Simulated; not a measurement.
# V_O (+1) in a 81-atom cell of Li2O (Fm-3m), part 2 of 2

How does the lattice of Li2O (Fm-3m) respond to V_O at charge +1, and which states lie at the filling edge? The model is a cell of 81 host atoms with 1 O taken out.

Plane-wave PAW DFT, PBEsol; relaxation and single points of a defect supercell at fixed charge in a uniform background.

So far: The starting structure; Geometry, PBEsol.

## 3. Single point

Level of this step: plane-wave PAW DFT, PBEsol; single point of a charged defect supercell on the structure relaxed with PBEsol; PAW set soft_1.

Defect states can disperse in a cell of this size, so the energy is taken again at a 2×2×2 shifted mesh, on the relaxed structure. This run also reports how far each state near the gap is spread, and the spin density at the nuclei.

The sampling is now a 2×2×2 shifted mesh.

The input, qp1_M1.point/input.yaml:

```yaml
crystal:
  checkpoint: "../qp1_M1.relax.run"
  host: checkpoint
total_charge: 1
basis:
  ecutwfc: 420
  xc_grid: 2
hamiltonian:
  xc: pbesol
  pseudopotentials: { kind: paw, paw: { folder: soft_1 }, xc_functional: pbe }
kpoints:
  mp_grid: { grid: [2, 2, 2], shift: [0.5, 0.5, 0.5] }
magnetization:
  spin_polarized: true
  initial_magnetization: 1
  spin_locking: { lock_magnetization: hard }
scf:
  occupations: { method: fermi_dirac, width: 0.01 }
  max_iter: 100
output:
  forces: true
  eigenvalues: true
  charged_corrections:
    epsilon: 2.94
    static_epsilon: 7.44
    defect_position: [0.666667, 0.333333, 0.666667]
  eigenstates: { localisation: true }
  populations: true
  efg: {}
  band_densities: [{ bands: [v1, v1] }, { bands: [c1, c1] }]
  write_density: true
  write_potential: true
  volumetric_format: npy
  elf: true
checkpoint:
  read: "../qp1_M1.relax.run"
  write: "../qp1_M1.point.run"
  compress: false
  write_wavefunctions: false
  write_every: 100000
```

On the command line:

```
dft run input.yaml --threads 4 --pin off --max-ram 7536MiB --backend cpu --events-out ev --progress --plain --runs-dir out
```

Numbers of over 12 decimals in the logs are rounded to 6 here.

Log:

```text
[...]
crystal.checkpoint: the structure is that of <dir>, a `relax` run, at its step 4: its result, under pbesol at a charge of 1 e; 80 atoms read, 0 with a starting moment; crystal.structure_sha256 for this input is
[...]
Crystal: 80 atoms, lattice volume = 647.690 Å³
Basis set: ecut = 420 eV, 12627 PW (Γ), exchange–correlation on 144×144×144 points (8 copies of the dense FFT grid, shifted against one another)
Bands: 239, of which v1, the nominal top of the filled ones, is band 159 counted from 1 (158 counted from 0)
Symmetry: 1 space group operations
[...]
k-points: 4 of 8 (time reversal used)
[...]
Starting moments: Σ|m| = 1 μB on 80 of 80 sites; this step starts from the density that it was given
[...]
SCF iter   8: F=-25627.601936 eV  HF=-25627.601936 eV  |F-HF|=5.29e-9  |Δ(HF+E_count)|=   3.74e-9  Δρ=5.71e-7 (↑5.71e-7 ↓5.68e-7)  dr2=6.37e-9  dr2_m=2.13e-11  M=1.000 μB ∫|m|=1.020 μB  ethr=1.68e-12  ⟨swp⟩=5.8  Hψ=7040  notcnv=0
SCF 1 converged in 8 iterations: F = -25627.601936 eV  dr2 = 6.37e-9
[...]
SCF converged after 8 iterations
Stability checked in part: among states of this total moment the steps that led to this state did not find it unstable. No probe was made; neither looks for a lower state of another moment (fixed_total_moment; see scf.lower_state_search)
Magnetization: 1.0000 μB (159.0000 up, 158.0000 down)
Absolute magnetization: 1.0177 μB (∫|ρ↑−ρ↓|, with the PAW one-centre terms)
[...]
Per-site moments (μB) at R_I (Å): [(0.000382188, 0.815982), (4.728928227569188e-5, 0.811644), (0.000634892, 0.808413), [... 77 left out ...]
Free energy (F): -25627.601936 eV
[...]
Internal energy: -25627.601936 eV  (E = F + TS)
E sigma→0 (E₀):  -25627.601936 eV
Fermi energy:    5.440777 (↑ 6.375325, ↓ 4.451311) eV
[...]
--- Forces (eV/Å), atoms counted from 1 ---
  atom   1  Li     0.00963248    -0.01025125     0.00327216
  atom   2  Li     0.00122906    -0.01140596     0.00120031
  [... 12 atoms left out ...]
  atom  15  O     -0.01640952    -0.00097335     0.01969090
  [... 15 atoms left out ...]
  atom  31  Li     0.01877589     0.02428011     0.01669698
  [... 2 atoms left out ...]
  atom  34  Li    -0.01930644    -0.02063022     0.01974668
  [... 5 atoms left out ...]
  atom  40  Li    -0.01873408     0.02415087    -0.02253405
  [... 3 atoms left out ...]
  atom  44  Li    -0.01954950     0.01886800     0.02163426
  [... 13 atoms left out ...]
  atom  58  Li     0.02018920    -0.02357745    -0.01994045
  [... 3 atoms left out ...]
  atom  62  Li     0.02546191    -0.02267857     0.02193822
  [... 5 atoms left out ...]
  atom  68  Li     0.01759785     0.02241743    -0.01427096
  [... 2 atoms left out ...]
  atom  71  Li    -0.02052731    -0.01730974    -0.01609274
  [... 5 atoms left out ...]
  atom  77  O     -0.00099106    -0.01674182     0.01548876
  [... 3 atoms left out ...]
  max |Σ_I F_I| component: 2.65e-7 eV/Å
--- PAW observables at the nuclei: V_zz in 10²¹ V/m², potentials from the cell's mean, atoms counted from 1 ---
  [... 28 lines on atoms farther from the defect left out ...]
  atom  15  O  V_zz =    +0.085364   η = 0.4906   by run symmetry: allowed
            electrostatic potential = -618.852170 V   contact ρ = 2145.263085 e/Å³   contact ρ_s (e/Å³): all electrons +0.046063, valence +0.058096
  [... 30 lines on atoms farther from the defect left out ...]
  atom  31  Li V_zz =    +0.322771   η = 0.0030   by run symmetry: allowed
[...]
atom  34  Li V_zz =    +0.322381   η = 0.0031   by run symmetry: allowed
[...]
atom  40  Li V_zz =    +0.323167   η = 0.0032   by run symmetry: allowed
[...]
atom  44  Li V_zz =    +0.321981   η = 0.0041   by run symmetry: allowed
[...]
atom  58  Li V_zz =    +0.322692   η = 0.0031   by run symmetry: allowed
[...]
atom  62  Li V_zz =    +0.323042   η = 0.0064   by run symmetry: allowed
[...]
atom  68  Li V_zz =    +0.321597   η = 0.0044   by run symmetry: allowed
[...]
atom  71  Li V_zz =    +0.321889   η = 0.0063   by run symmetry: allowed
[...]
atom  77  O  V_zz =    +0.076817   η = 0.5336   by run symmetry: allowed
[...]
--- Charged-cell corrections in eV (Makov–Payne, q = +1.000 e, ε = 2.940 of the electrons, 7.440 with the ions) ---
[...]
E_corr1          = +0.817507  (monopole, q²α_M/2εL)
  F Makov-Payne    = n/a  (the rows are of the electrons' constant alone; dft place-levels tells what screens the charge)
[...]
--- Band table (eV; the first three rows and the last of 8) ---
[...]
[... further k-points left out ...]
--- Löwdin populations: 80 sites ---
  site symbol       q [e]    m [muB]
     0     Li      2.2818    -0.0000
     1     Li      2.2811     0.0006
  [... 12 atoms left out ...]
    14      O      7.2717     0.0129
  [... 15 atoms left out ...]
    30     Li      2.3249     0.0737
  [... 2 atoms left out ...]
    33     Li      2.3252     0.0741
  [... 5 atoms left out ...]
    39     Li      2.3250     0.0737
  [... 3 atoms left out ...]
    43     Li      2.3253     0.0742
  [... 13 atoms left out ...]
    57     Li      2.3251     0.0739
  [... 3 atoms left out ...]
    61     Li      2.3251     0.0738
  [... 5 atoms left out ...]
    67     Li      2.3255     0.0745
  [... 2 atoms left out ...]
    70     Li      2.3253     0.0742
  [... 5 atoms left out ...]
    76      O      7.2718     0.0129
  [... 3 atoms left out ...]
  spilling = 0.013733 (of n_electrons = 317.000000)
--- Band densities, each state counted as filled ---
  window                                       electrons  max residual (eV)  cut levels
  bands: [v1, v1]                    1.000000 + 1.000000             5.0e-4           0
  bands: [c1, c1]                    1.000000 + 1.000000             1.2e-4           0
```

Wall time 2.4 min (4 threads of Arm Neoverse V1, shared host); peak memory 3.3 GiB; 9.3 min of CPU time.

Reading the cycles: dr2 is the Hartree energy of the density residual (eV), the measure of convergence; HF is the Harris–Foulkes estimate of the energy, which meets the free energy F at convergence.

Under PBEsol at a 2×2×2 shifted mesh the largest force component on this structure is 0.03 eV/Å.

From eigenstates.tsv, first k-point; energies on the run's zero. The participation number counts the atoms that a state is spread over, of 80; bands count from 0.

```
spin  band  energy (eV)  occupation  participation  largest share on  share
down   152        2.494        1.00           27.3               O15   0.06
down   153        2.575        1.00           33.1               O21   0.05
down   154        2.576        1.00           33.1               O21   0.05
down   155        2.588        1.00           27.3               O21   0.07
down   156        2.777        1.00           29.3               O36   0.05
down   157        2.778        1.00           29.3               O12   0.05
down   158        6.118        0.00           13.6              Li68   0.10
down   159        8.396        0.00           70.6              Li31   0.03
down   160        8.485        0.00           74.5              Li40   0.02
down   161        8.486        0.00           74.5               Li1   0.02
down   162        8.533        0.00           68.4              Li31   0.04
  up   153        2.568        1.00           33.0               O21   0.05
  up   154        2.570        1.00           33.1               O21   0.05
  up   155        2.583        1.00           26.4               O21   0.07
  up   156        2.772        1.00           29.0               O36   0.05
  up   157        2.774        1.00           28.9               O12   0.05
  up   158        4.664        1.00           13.5              Li68   0.10
  up   159        8.160        0.00           34.0              Li31   0.09
  up   160        8.405        0.00           49.4              Li40   0.06
  up   161        8.407        0.00           50.1              Li44   0.05
  up   162        8.446        0.00           71.5              Li32   0.02
  up   163        8.525        0.00           49.0              Li62   0.06
```

Under PBEsol at the first k-point of a 2×2×2 shifted mesh, the highest filled state is spin up, spread over 13 of 80 atoms, and the lowest empty one, 1.45 eV above it, is spin down, spread over 14 of 80 atoms.

Valence electrons by atom (Löwdin), nearest atoms first, with the excess over far atoms of the same element, which can also hold differences between inequivalent host sites (the log counts sites from 0):

```
atom  distance from the centre (Å)  electrons  excess
Li68                          2.16      2.326   0.044
Li58                          2.16      2.325   0.043
Li71                          2.16      2.325   0.044
Li40                          2.16      2.325   0.043
Li44                          2.17      2.325   0.044
Li34                          2.17      2.325   0.044
Li62                          2.17      2.325   0.043
Li31                          2.17      2.325   0.043
```

The atoms' spheres hold 0.20 of the 1 μB, none over 0.02 μB.

Isotropic hyperfine couplings from the contact spin densities (Fermi contact term with core polarisation, no dipolar part), the largest:

```
atom  isotope  distance from the centre (Å)  contact spin density (e/Å³)  A (MHz)
Li68      7Li                          2.16                       0.0756     19.5
Li71      7Li                          2.16                       0.0754     19.4
Li44      7Li                          2.17                       0.0751     19.3
Li34      7Li                          2.17                       0.0750     19.3
Li58      7Li                          2.16                       0.0747     19.2
Li31      7Li                          2.17                       0.0747     19.2
Li40      7Li                          2.16                       0.0746     19.2
Li62      7Li                          2.17                       0.0744     19.2
 O63      17O                          3.24                       0.0464     -4.2
 O45      17O                          3.24                       0.0463     -4.2
```

Spin density in the ac plane at fractional y = 0.333, through the centre, with atoms of O within 0.45 Å of it.

Values in e/Å³, 13 rows by 16 columns, each cell a mean:
```
0.000 0.000 0.000 0.000 0.000 0.008 0.008 0.000 0.000 0.001 0.009 0.006 0.000 0.000 0.000 0.000
0.000 0.000 0.000 0.000 0.000 0.000 0.000 0.004 0.010 0.012 0.007 0.002 0.000 0.000 0.000 0.000
0.000 0.000 0.000 0.000 0.000 0.000 0.001 0.011 0.029 0.040 0.037 0.022 0.006 0.000 0.000 0.000
0.003 0.001 0.001 0.001 0.002 0.005 0.002 0.010 0.035 0.056 0.063 0.053 0.029 0.007 0.001 0.005
0.009 0.003 0.001 0.001 0.005 0.010 0.008 0.003 0.021 0.048 0.065 0.065 0.048 0.021 0.003 0.010
0.000 0.000 0.000 0.000 0.000 0.000 0.000 0.000 0.004 0.021 0.041 0.051 0.045 0.026 0.006 0.000
0.000 0.000 0.000 0.000 0.000 0.000 0.000 0.000 0.000 0.002 0.010 0.020 0.022 0.014 0.004 0.000
0.001 0.000 0.000 0.000 0.000 0.000 0.000 0.000 0.000 0.001 0.005 0.002 0.003 0.002 0.001 0.005
0.007 0.001 0.000 0.000 0.000 0.000 0.000 0.000 0.000 0.000 0.011 0.007 0.000 0.000 0.001 0.010
0.004 0.003 0.001 0.000 0.000 0.000 0.000 0.000 0.000 0.001 0.004 0.003 0.000 0.000 0.000 0.000
0.000 0.001 0.001 0.001 0.000 0.000 0.000 0.000 0.000 0.000 0.001 0.001 0.000 0.000 0.000 0.000
0.000 0.000 0.000 0.001 0.002 0.000 0.000 0.000 0.000 0.001 0.002 0.001 0.000 0.000 0.000 0.000
0.000 0.000 0.000 0.001 0.005 0.007 0.001 0.000 0.000 0.001 0.009 0.004 0.000 0.000 0.000 0.000
```
Columns run along a (9.7 Å), rows up along c (9.7 Å). Atoms in or near the plane, at fractional coordinates: O at (0.00, 0.00), O at (0.00, 0.33), O at (0.00, 0.67), O at (0.33, 0.00), O at (0.33, 0.33), O at (0.33, 0.67), O at (0.67, 0.00), O at (0.67, 0.33).

ELF in the ac plane at fractional y = 0.333, through the centre, with atoms of O within 0.45 Å of it. It is the smooth field of the valence electrons, not physical close to the nuclei.

Ten even steps from '_' (0.03) to '@' (0.99), each cell a mean:
```
++##%%++..__--####++##%%++____--####++##%%++____--####
%%%%##++..____--##%%%%%%++..____--##%%%%%%**..____--##
++****==________::++****++..______--++****==..______::
__....________________......______........____________
..________..------..________::--==--::________..------
**--______::**####**--______--##%%%%##--______::**####
####--____--##%%######--..__--%%@@@@@@%%==____--##%%##
==####--__::**%%++==####==..--##@@@@@@@@%%==..--**%%++
++##%%++____--####++##%%++....==%%@@@@@@@@**....==####
%%%%##++..____--**%%%%##++..____--%%@@@@@@**..____--**
++****==________::++****==________--**##**++..______::
__......____________......________............________
..________..------..________..----==::________::------
**--______--**####**--______--**####**--______--**####
####--____--##%%######--____--##%%######--____--##%%##
==####--__::**%%++==####--__::**%%++==####--__::**%%++
++##%%++____--####++##%%++..__--####**##%%++____--####
%%%%##++..____--##%%%%%%++..____--##%%%%%%**..____--##
++****==________::++****==..______::++****==________::
__....______________....______________....____________
..________..------..________..------..________..------
**--______::**####**--______--**####**--______--**####
####--____--##%%######--____--##%%######--____--##%%##
==####--__::**%%++==####--__::**%%++==####--__::**%%++
```
Columns run along a (9.7 Å), rows up along c (9.7 Å). Atoms in or near the plane, at fractional coordinates: O at (0.00, 0.00), O at (0.00, 0.33), O at (0.00, 0.67), O at (0.33, 0.00), O at (0.33, 0.33), O at (0.33, 0.67), O at (0.67, 0.00), O at (0.67, 0.33).

Electrostatic potential energy in the ac plane at fractional y = 0.333, through the centre, with atoms of O within 0.45 Å of it. With pseudopotentials it is smooth inside the atoms' cores, unlike the true potential.

Ten even steps from '_' (-34 eV) to '@' (7 eV), each cell a mean:
```
__..**@@@@@@@@%%::____**@@@@@@@@%%::__..**@@@@@@@@%%::
**++%%@@@@%%%%@@%%**==%%@@@@%%%%@@%%**++%%@@@@%%%%@@@@
@@@@@@@@@@%%##%%@@@@@@@@@@@@%%%%%%@@@@@@@@@@@@%%##%%@@
@@@@@@@@@@@@%%%%@@@@@@@@@@@@@@@@@@@@@@@@@@@@@@@@%%%%@@
@@%%####@@@@@@@@@@@@%%##%%@@@@@@@@@@@@@@%%%%%%@@@@@@@@
@@@@%%##%%@@@@%%%%@@@@%%%%@@@@@@@@@@@@@@%%%%%%@@@@%%%%
--%%@@%%%%@@@@==..--%%@@@@@@@@@@@@@@@@@@@@@@@@@@@@==..
__--%%@@@@@@@@==____::@@@@@@@@@@@@@@@@@@@@@@@@@@@@==__
__..##@@@@@@@@%%--____##@@@@@@@@@@@@@@@@@@@@@@@@@@%%::
++++%%@@@@%%%%@@%%**++%%@@@@%%%%@@@@@@@@@@@@@@%%%%@@%%
@@@@@@@@@@%%##%%@@@@@@@@@@@@%%%%@@@@@@@@@@@@@@%%%%%%@@
@@@@@@@@@@@@%%%%@@@@@@@@@@@@%%%%%%@@@@@@@@@@@@@@%%%%@@
@@%%%%%%@@@@@@@@@@@@@@%%%%@@@@@@@@@@@@@@%%%%@@@@@@@@@@
@@@@%%##%%@@@@%%%%@@@@%%##%%@@@@%%%%@@@@%%##%%@@@@%%%%
--%%@@%%%%@@@@==..--%%@@%%%%@@@@==..--%%@@%%%%@@@@==..
__--%%@@@@@@@@==____::@@@@@@@@@@==____::%%@@@@@@@@==__
__..##@@@@@@@@%%::____##@@@@@@@@%%::__..**@@@@@@@@%%::
**++%%@@@@%%%%@@%%**++%%@@@@%%%%@@%%**++%%@@@@%%%%@@%%
@@@@@@@@@@%%##%%@@@@@@@@@@@@%%##%%@@@@@@@@@@@@%%##%%@@
@@@@@@@@@@@@%%%%@@@@@@@@@@@@@@%%%%@@@@@@@@@@@@@@%%%%@@
@@%%####@@@@@@@@@@@@%%##%%@@@@@@@@@@@@%%####@@@@@@@@@@
@@@@%%##%%@@@@@@%%@@@@%%##%%@@@@@@%%@@@@%%##%%@@@@@@%%
--%%@@%%%%@@@@==..--%%@@%%%%@@@@==..--%%@@%%%%@@@@==..
__::%%@@@@@@@@==____::@@@@@@@@@@==____::%%@@@@@@@@==__
```
Columns run along a (9.7 Å; values clipped at the 3rd and 97th percentile), rows up along c (9.7 Å). Atoms in or near the plane, at fractional coordinates: O at (0.00, 0.00), O at (0.00, 0.33), O at (0.00, 0.67), O at (0.33, 0.00), O at (0.33, 0.33), O at (0.33, 0.67), O at (0.67, 0.00), O at (0.67, 0.33).

From the caveats of place-levels on the PBEsol run of this state at a 2×2×2 shifted mesh, each cut to its opening words:

- charge +1 (1 μB): its displacements don't fall off away from the defect: farther atoms stand 0.015 Å off the host's places

## 4. Summary of results

```yaml
charge: +1
total_moment: 1.00 μB, locked in the input
energy_gained_in_the_first_finished_relaxation_of_this_state_as_set_up: 1.73 eV, from the randomly displaced start
largest_displacement_from_the_ideal_sites: 0.18 Å
atoms_nearest_to_the_centre: Li 2.16, Li 2.16, Li 2.16, Li 2.16, Li 2.17, Li 2.17, Li 2.17, Li 2.17 Å
correction_by_place_levels_image_charge_and_alignment_pbesol: 0.19 eV
highest_filled_state_at_the_first_k_point: spin up, spread over 13 of 80 atoms
lowest_empty_state_at_the_first_k_point: 1.45 eV above it, spin down, spread over 14 of 80 atoms
largest_contact_hyperfine_coupling: 19.5 MHz (7Li, Li68)
```

In words: At charge +1 the cell relaxes by 1.73 eV from its start (a figure that depends in part on that start) in its first finished relaxation; after the last one (PBEsol) atoms stand up to 0.18 Å from the ideal sites; at the first k-point the highest filled state is spread over 13 of 80 atoms and the lowest empty one lies 1.45 eV above it. place-levels (PBEsol) holds charge +1 at 1 μB, and puts (+2/+1) at 1.19 eV and (+1/0) at 2.55 eV above the valence top, with a gap of 4.88 eV. The energy fell by 1.732 eV from the randomly displaced start; against the sites as typed, Li31 ends farthest off, by 0.18 Å, once the mean shift is taken out. Against a neutral run at the same places, place-levels reads the difference in charge as narrow (0.84 Å where it is widest against the cell, wide from 1.37 Å); the carrier so read can be that of either run. Keep in mind: PBEsol makes the gap too small and tends to spread out bound carriers.

[Logs are printed without paths, hosts, clocks, repeated set-up lines and the standing remarks that a program may print on its own settings, such as how far it seeks lower states.]

[Hosts, paths, dates, database ids (printed as entryN), source tags and the programs' standing remarks are cut or masked in the printed files.]

[A defect's name tells the site on which it was built; relaxed atoms can leave that site.]

[For some hosts the program warned that the k-mesh of the response run may be too coarse for force constants and the static dielectric constant; such warnings are not shown here.]
